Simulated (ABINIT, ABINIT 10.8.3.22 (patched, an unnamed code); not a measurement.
# LiCl (Fm-3m): one start, several treatments of the self-energy

Wanted: the gap of LiCl (Fm-3m) under several approximations, with cost.

Calculated with ABINIT 10.8.3.22 (patched build); LDA and many-body steps on it, plane waves.

Most raw output is cut from this account.

The database entry behind the starting cell differs from later determinations by our own check (0.1 to 0.3 % short, probably kX units), so it need not match the best structure at ambient conditions.

## 1. The structure

It takes space group Fm-3m (No. 225, cubic). Conventional cell: a = 5.130 Å, b = 5.130 Å, c = 5.130 Å, α = 90.00°, β = 90.00°, γ = 90.00°. Nearest to Li lie 6 Cl at 2.56 Å. Nearest to Cl lie 6 Li at 2.56 Å. Farther neighbours and most contacts between anions are not listed.

The cell and positions come from the Crystallography Open Database and are kept as given unless a step says otherwise.

## 2. Empty states on the mesh, 4×4×4 mesh, 176 bands

This step: ABINIT 10.8.3.22 (patched build); DFT, LDA, plane waves, norm-conserving pseudopotentials.

The sums over transitions need many empty states on a uniform mesh; this step solves for them.

run.abi

```
acell 3*1.0 Angstrom
rprim 
  0.000000000000 2.564770000000 2.564770000000
  2.564770000000 0.000000000000 2.564770000000
  2.564770000000 2.564770000000 -0.000000000000
ntypat 2
znucl 3 17
natom 2
typat 1 2
xred 
  0.000000000000 0.000000000000 0.000000000000
  0.500000000000 0.500000000000 0.500000000000
pp_dirpath "pseudos"
pseudos "Li.upf, Cl.upf"
ecut 33
ngkpt 4 4 4
nshiftk 1
shiftk 0 0 0
kptopt 1
chksymbreak 0
iscf -2
irdden 1
istwfk *1
nband 176
nbdbuf 16
tolwfr 1e-09
nstep 60
prtvol 0
indata_prefix "in"
outdata_prefix "out"
tmpdata_prefix "tmp"
```

On the command line:

```bash
> abinit run.abi > log
```

Wall time 55 s (1 MPI rank of Arm Neoverse V2, shared host); peak memory 0.1 GiB.

Numbers from this step:

```
gap                                                           : 5.989 eV
k of the valence top                                          : 0, 0, 0
k of the conduction bottom                                    : 0, 0, 0
least direct gap                                              : 5.989 eV
k points computed                                             : 8
lowest point of the top converged band, above the valence top : 148.2925 eV
```

On this mesh the gap is 5.989 eV.

The density comes from a self-consistent run that is not shown.

## 3. Screening, 4×4×4 mesh, 68 bands, screening to 141.5 eV

The RPA dielectric matrix is built and inverted for each q.

This step: RPA screening on LDA, plane waves, norm-conserving pseudopotentials.

run.abi, as its differences from that of step 2:

```diff
@@ -20,10 +20,11 @@
 chksymbreak 0
-iscf -2
-irdden 1
 istwfk *1
-nband 176
-nbdbuf 16
-tolwfr 1e-09
-nstep 60
-prtvol 0
+occopt 1
+irdwfk 1
+optdriver 3
+nband 68
+ecuteps 5.2
+inclvkb 2
+awtr 1
+symchi 1
 indata_prefix "in"
```

On the command line:

```bash
> abinit run.abi > log
```

Run time: 12 s. Hardware: 1 MPI rank; peak memory 0.21 GiB.

Numbers from this step:

```
ε∞ with local fields, on this mesh, along the program's q direction : 2.996
the same without local fields                                       : 3.511
plasma frequency                                                    : 20.21 eV
plane waves in the screening matrix                                 : 137
```

Local fields lower ε∞ by 15 %. On a Γ-centred mesh this coarse the value itself is usually too large, while a short band sum pulls it down.

## 4. G0W0, Godby-Needs plasmon pole

The self-energy is evaluated for the states that the input lists, and the levels follow from it, in one-shot runs by the linearised quasiparticle equation.

This step: G0W0 on LDA, plane waves, norm-conserving pseudopotentials.

run.abi, as its differences from that of step 3:

```diff
@@ -23,8 +23,15 @@
 irdwfk 1
-optdriver 3
+optdriver 4
 nband 68
+gwcalctyp 0
+ecutsigx 33
+symsigma 1
+nkptgw 1
+kptgw 
+  0.0000000000 0.0000000000 0.0000000000
+bdgw 
+  3 9
 ecuteps 5.2
-inclvkb 2
-awtr 1
-symchi 1
+irdscr 1
+ppmodel 1
 indata_prefix "in"
```

On the command line:

```bash
> abinit run.abi > log
```

Wall time 4.5 s (1 MPI rank); peak memory 0.22 GiB.

Numbers from this step:

* G0W0 gap on the points computed: 8.883 eV
* starting gap on the mesh: 5.989 eV
* k of the valence top: 0, 0, 0
* k of the conduction bottom: 0, 0, 0
* Z at the valence top: 0.801
* Z at the conduction bottom: 0.843
* least direct G0W0 gap on the computed points: 8.883 eV

The gap on the mesh goes from 5.99 eV to 8.88 eV, a correction of +2.89 eV.

## 5. G0W0, Hybertsen-Louie plasmon pole

run.abi, as its differences from that of step 4:

```diff
@@ -35,3 +35,3 @@
 irdscr 1
-ppmodel 1
+ppmodel 2
 indata_prefix "in"
```

On the command line:

```bash
> abinit run.abi > log
```

Run time: 4.3 s. Hardware: 1 MPI rank; peak memory 0.22 GiB.

This step gave:

* G0W0 gap on the points computed: 9.077 eV
* starting gap on the mesh: 5.989 eV
* k of the valence top: 0, 0, 0
* k of the conduction bottom: 0, 0, 0
* Z at the valence top: 0.836
* Z at the conduction bottom: 0.872
* least direct G0W0 gap on the computed points: 9.077 eV

Against G0W0 in ABINIT (4×4×4 mesh, 68 bands, screening to 141.5 eV, Godby-Needs plasmon pole), the gap moves by +0.194 eV.

## 6. G0W0, von der Linden-Horsch plasmon pole

run.abi, as its differences from that of step 5:

```diff
@@ -35,3 +35,3 @@
 irdscr 1
-ppmodel 2
+ppmodel 3
 indata_prefix "in"
```

On the command line:

```bash
> abinit run.abi > log
```

The job ended after 2.5 s (1 MPI rank; peak memory 0.22 GiB).

This step gave:

| Item | Value |
| --- | --- |
| G0W0 gap on the points computed | 9.058 eV |
| starting gap on the mesh | 5.989 eV |
| k of the valence top | 0, 0, 0 |
| k of the conduction bottom | 0, 0, 0 |
| least direct G0W0 gap on the computed points | 9.058 eV |

Against G0W0 in ABINIT (4×4×4 mesh, 68 bands, screening to 141.5 eV, Godby-Needs plasmon pole), the gap moves by +0.175 eV.

## 7. One-shot COHSEX

This step: one-shot COHSEX on LDA, plane waves, norm-conserving pseudopotentials.

run.abi, as its differences from that of step 6:

```diff
@@ -25,3 +25,3 @@
 nband 68
-gwcalctyp 0
+gwcalctyp 7
 ecutsigx 33
@@ -35,3 +35,2 @@
 irdscr 1
-ppmodel 3
 indata_prefix "in"
```

On the command line:

```bash
> abinit run.abi > log
```

Run time: 1.4 s. Hardware: 1 MPI rank; peak memory 0.14 GiB.

This step gave:

| Quantity | Value |
| --- | --- |
| quasiparticle gap on the points computed | 10.46 eV |
| starting gap on the mesh | 5.989 eV |
| k of the valence top | 0, 0, 0 |
| k of the conduction bottom | 0, 0, 0 |
| least direct quasiparticle gap on the computed points | 10.46 eV |

Against G0W0 in ABINIT (4×4×4 mesh, 68 bands, screening to 141.5 eV, Godby-Needs plasmon pole), the gap moves by +1.582 eV.

## 8. One-shot Hartree-Fock

This step: one-shot Hartree-Fock on LDA, plane waves, norm-conserving pseudopotentials.

run.abi, as its differences from that of step 7:

```diff
@@ -24,4 +24,4 @@
 optdriver 4
-nband 68
-gwcalctyp 7
+nband 9
+gwcalctyp 5
 ecutsigx 33
@@ -33,4 +33,4 @@
   3 9
-ecuteps 5.2
-irdscr 1
+ixc_sigma 40
+fftgw 31
 indata_prefix "in"
```

On the command line:

```bash
> abinit run.abi > log
```

Run time: 1.3 s. Hardware: 1 MPI rank; peak memory 0.12 GiB.

This step gave:

- quasiparticle gap on the points computed: 15.26 eV
- starting gap on the mesh: 5.989 eV
- k of the valence top: 0, 0, 0
- k of the conduction bottom: 0, 0, 0
- least direct quasiparticle gap on the computed points: 15.26 eV

Against G0W0 in ABINIT (4×4×4 mesh, 68 bands, screening to 141.5 eV, Godby-Needs plasmon pole), the gap moves by +6.381 eV.

## 9. Screening, 4×4×4 mesh, 68 bands, screening to 141.5 eV

This step: RPA screening on LDA, plane waves, norm-conserving pseudopotentials.

run.abi, as its differences from that of step 8:

```diff
@@ -23,14 +23,14 @@
 irdwfk 1
-optdriver 4
-nband 9
-gwcalctyp 5
-ecutsigx 33
-symsigma 1
-nkptgw 1
-kptgw 
-  0.0000000000 0.0000000000 0.0000000000
-bdgw 
-  3 9
-ixc_sigma 40
-fftgw 31
+optdriver 3
+nband 68
+ecuteps 5.2
+inclvkb 2
+awtr 1
+symchi 1
+gwcalctyp 2
+nfreqre 16
+freqremax 40 eV
+nfreqim 8
+spmeth 1
+nomegasf 120
 indata_prefix "in"
```

On the command line:

```bash
> abinit run.abi > log
```

Wall time 19 s (1 MPI rank); peak memory 0.25 GiB.

Numbers from this step:

- ε∞ with local fields, on this mesh, along the program's q direction: 3.004
- the same without local fields: 3.521
- plasma frequency: 20.21 eV
- plane waves in the screening matrix: 137

## 10. G0W0, contour deformation

This step: G0W0 on LDA, plane waves, norm-conserving pseudopotentials.

run.abi, as its differences from that of step 9:

```diff
@@ -23,14 +23,14 @@
 irdwfk 1
-optdriver 3
+optdriver 4
 nband 68
+gwcalctyp 2
+ecutsigx 33
+symsigma 1
+nkptgw 1
+kptgw 
+  0.0000000000 0.0000000000 0.0000000000
+bdgw 
+  3 9
 ecuteps 5.2
-inclvkb 2
-awtr 1
-symchi 1
-gwcalctyp 2
-nfreqre 16
-freqremax 40 eV
-nfreqim 8
-spmeth 1
-nomegasf 120
+irdscr 1
 indata_prefix "in"
```

On the command line:

```bash
> abinit run.abi > log
```

Run time: 3.2 s. Hardware: 1 MPI rank; peak memory 0.27 GiB.

Numbers from this step:

```
G0W0 gap on the points computed              : 8.874 eV
starting gap on the mesh                     : 5.989 eV
k of the valence top                         : 0, 0, 0
k of the conduction bottom                   : 0, 0, 0
least direct G0W0 gap on the computed points : 8.874 eV
```

Against G0W0 in ABINIT (4×4×4 mesh, 68 bands, screening to 141.5 eV, Godby-Needs plasmon pole), the gap moves by −0.009 eV.

## 11. Side by side

Times are wall times on 1 MPI rank of Arm Neoverse V2, shared host, good to a factor of about two. A run's time includes the screening step that it read.

| run | mesh | bands | screening cutoff (eV) | DFT gap (eV) | gap on the mesh (eV) | direct (eV) | ε∞ used | time |
| --- | --- | --- | --- | --- | --- | --- | --- | --- |
| G0W0, Godby-Needs plasmon pole | 4×4×4 | 68 | 141.5 | 5.989 | 8.883 | 8.883 | 3.00 | 16 s |
| G0W0, Hybertsen-Louie plasmon pole | 4×4×4 | 68 | 141.5 | 5.989 | 9.077 | 9.077 | 3.00 | 16 s |
| G0W0, von der Linden-Horsch plasmon pole | 4×4×4 | 68 | 141.5 | 5.989 | 9.058 | 9.058 | 3.00 | 14 s |
| one-shot COHSEX | 4×4×4 | 68 | 141.5 | 5.989 | 10.465 | 10.465 | 3.00 | 13 s |
| one-shot Hartree-Fock | 4×4×4 | - | - | 5.989 | 15.264 | 15.264 | - | 1.3 s |
| G0W0, contour deformation | 4×4×4 | 68 | 141.5 | 5.989 | 8.874 | 8.874 | 3.00 | 22 s |

## 12. Results

```json
{
  "G0W0, Godby-Needs plasmon pole": "8.883 eV",
  "G0W0, Hybertsen-Louie plasmon pole": "9.077 eV",
  "G0W0, von der Linden-Horsch plasmon pole": "9.058 eV",
  "one-shot COHSEX": "10.465 eV",
  "one-shot Hartree-Fock": "15.264 eV",
  "G0W0, contour deformation": "8.874 eV",
  "known limits": "not at the basis limit; coarse k mesh"
}
```

What this shows: G0W0, Hybertsen-Louie plasmon pole: +0.194 eV against G0W0, Godby-Needs plasmon pole. G0W0, von der Linden-Horsch plasmon pole: +0.175 eV against G0W0, Godby-Needs plasmon pole. One-shot COHSEX: +1.582 eV against G0W0, Godby-Needs plasmon pole. One-shot Hartree-Fock: +6.381 eV against G0W0, Godby-Needs plasmon pole. G0W0, contour deformation: −0.009 eV against G0W0, Godby-Needs plasmon pole. Bare exchange alone opens the gap to 15.26 eV; against G0W0, correlation takes back 6.38 eV. Static COHSEX lies above G0W0: it lacks the factor Z and overstates the Coulomb hole of the filled states. Bands and cutoff are finite, so the gap is not at the basis limit. The miss can reach some tenths of an eV and take either sign; the mesh is an error of its own. In the G0W0 runs levels were corrected at 1 k point alone, so a gap called «on the mesh» is the least over those, and an edge elsewhere would be missed. The 4×4×4 mesh is coarse for this cell, which bears on the long-range parts of exchange and screening.

[Paths, hosts, dates, memory and timing lines, banners, echoed tables and standing remarks are left out of the program output.]

[Logs are printed without paths, hosts, clocks, repeated set-up lines and the standing remarks that a program may print on its own settings, such as how far it seeks lower states.]

[Runs of the session that timed out or met a known fault of the program may be left out.]

[Hosts, paths, dates, database ids (printed as entryN), source tags and the programs' standing remarks are cut or masked in the printed files.]

[G0W0 gaps are taken among the corrected bands and points alone; a level outside them can change the order at an edge.]

[Where the unnamed code stands beside ABINIT at settings called matched, ABINIT's density can come from a denser mesh and the files from another edition; pairs whose starting gaps differed by over 0.03 eV were left out, so agreement reads better than it is.]
